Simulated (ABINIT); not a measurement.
```
! title: Mo (Im-3m): electron-phonon coupling
! method: DFT LDA, scalar-relativistic, plane waves, PseudoDojo norm-conserving pseudopotentials
! program: ABINIT 10.8.3
! settings of one run: cutoff 36 Ha, 12×12×12 k-mesh, nonlocal form Legendre, Gaussian occupations, smearing width 0.01 Ha, tolvrs 1.00e-10, 4×4×4 q-mesh
! notes: The program’s warnings: ASR/=0 not allowed with q/=0 => ASR reset to 0 locally 
. The base run prints -0.61 GPa, mostly the error of a finite basis; the relaxation, with a smoothed and higher cutoff, had brought the cell to rest. These are harmonic frequencies at zero temperature: anharmonic shifts and linewidths and thermal expansion are left out. In a metal the frequencies hang on the k mesh and the smearing, most of all near Kohn anomalies.
! space group after relaxation: Im-3m
! volume per atom: 15.1 Å³
! q mesh: 4×4×4
! lowest mode on the q mesh (acoustic ones at the zone centre apart): 117.9 cm⁻¹
! zero-point energy per atom: 37.0 meV
! heat capacity at 300 K: 23.1 J/(mol atoms K)
! vibrational entropy at 300 K: 27.8 J/(mol atoms K)
! electron-phonon coupling constant: 0.449
! logarithmic mean frequency weighted by the coupling: 285.5 K
! density of states at the Fermi level: 0.584 states/eV/cell
! imaginary modes on the q mesh: none
CELL_PARAMETERS angstrom
-1.55644 1.55644 1.55644
1.55644 -1.55644 1.55644
1.55644 1.55644 -1.55644
ATOMIC_POSITIONS crystal
Mo 0.00000 0.00000 0.00000
```

Wall times in the study that this comes from, which may hold more runs than are used here (ABINIT, LDA, Mo, 1 atom), on shared hosts:

| run | k-mesh | cutoff | q-mesh | hardware | runs | wall time |
| --- | --- | --- | --- | --- | --- | --- |
| single point | 8×8×8 | 36 Ha | – | 8 MPI ranks of Intel Xeon 6975P-C (Granite Rapids) | 1 | 2.7 s |
| relax cell and atoms | 12×12×12 | 44 Ha | – | 8 MPI ranks of Intel Xeon 6975P-C (Granite Rapids) | 1 | 18 s |
| single point | 12×12×12 | 36 Ha | – | 8 MPI ranks of Intel Xeon 6975P-C (Granite Rapids) | 1 | 4.8 s |
| zone-centre linear response | 12×12×12 | 36 Ha | – | 8 MPI ranks of Intel Xeon 6975P-C (Granite Rapids) | 1 | 6.5 s |
| phonons by linear response | 12×12×12 | 36 Ha | 4×4×4 | 8 MPI ranks of Intel Xeon 6975P-C (Granite Rapids) | 1 | 8.6 min |
| phonon dispersion | 12×12×12 | 36 Ha | 4×4×4 | 1 thread of Intel Xeon 6975P-C (Granite Rapids) | 1 | 0.74 s |
| phonon density of states | 12×12×12 | 36 Ha | 4×4×4 | 1 thread of Intel Xeon 6975P-C (Granite Rapids) | 1 | 0.84 s |
| non-self-consistent bands | 24×24×24 | 36 Ha | – | 8 MPI ranks of Intel Xeon 6975P-C (Granite Rapids) | 1 | 14 s |
| electron-phonon coupling | 24×24×24 | 36 Ha | 4×4×4 | 8 MPI ranks of Intel Xeon 6975P-C (Granite Rapids) | 3 | 41 to 92 s each |

Each time is that of one step. Some steps read the files of earlier runs, which need not all be listed here.

[Host names and launcher messages were left out of these logs when they were recorded.]

[Logs are printed without paths, hosts, clocks, repeated set-up lines and the standing remarks that a program may print on its own settings, such as how far it seeks lower states.]

[Hosts, paths, dates, database ids (printed as entryN), source tags and the programs' standing remarks are cut or masked in the printed files.]
